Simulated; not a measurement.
Computed results, one entry a study.

## Relaxing amorphous Si0.8Ge0.2 (114 atoms)

The cell holds 114 atoms: 91 Si and 23 Ge. Cell: a = 13.435 Å, b = 13.435 Å, c = 13.435 Å, α = 90.0°, β = 90.0°, γ = 90.0°. 114 atoms (91 Si, 23 Ge) placed at random at 2.89 g/cm^3, melted at 3500 K for 10 ps at fixed volume with the Tersoff potential (Tersoff, Phys. Rev. B 39, 5566 (1989)). Quenched from 3100 K to 500 K at 50 K/ps and fixed volume, held 5 ps, then minimised at fixed cell.; then relaxed.

- method: Kohn-Sham DFT, revPBE, PAW (set soft_2), plane waves
- program: unnamed code
- settings of one run: cutoff 420 eV, 1×1×1 k-mesh, Fermi-Dirac occupations, smearing width 0.05 eV, threads 4, repeats 1×1×1, PAW set soft 2
- cost: 3 runs, 6.2 min in all on 4 threads of Arm Neoverse V1, shared host (the runs of this entry)
- notes: One k-point samples the zone, so gaps and level spacings can miss the band edges. The Brillouin zone is sampled at Γ only, in a cell whose shortest periodic width is 13 Å, which is coarse for a cell with partly filled levels.
- energy change in the relaxation: -31.52 meV/atom
- r.m.s. displacement: 0.3064 Å
- largest displacement: 1.084 Å
- free energy per atom: -1376.3940 eV/atom
- pressure: -0.207 GPa
- r.m.s. force component: 0.00849 eV/Å
- wall time of the 3 DFT runs: 6.2 min

Relaxation lowers the energy by 31.5 meV/atom and moves atoms by 0.31 Å r.m.s.; the r.m.s. force component goes from 0.25 to 0.0085 eV/Å. By the final cutoffs 13 of 240 bonded pairs parted and 6 joined. First to last step the energy falls by 3.593 eV; the largest move, 1.08 Å, is that of Si11.

[Hosts, paths, dates, database ids (printed as entryN), source tags and the programs' standing remarks are cut or masked in the printed files.]
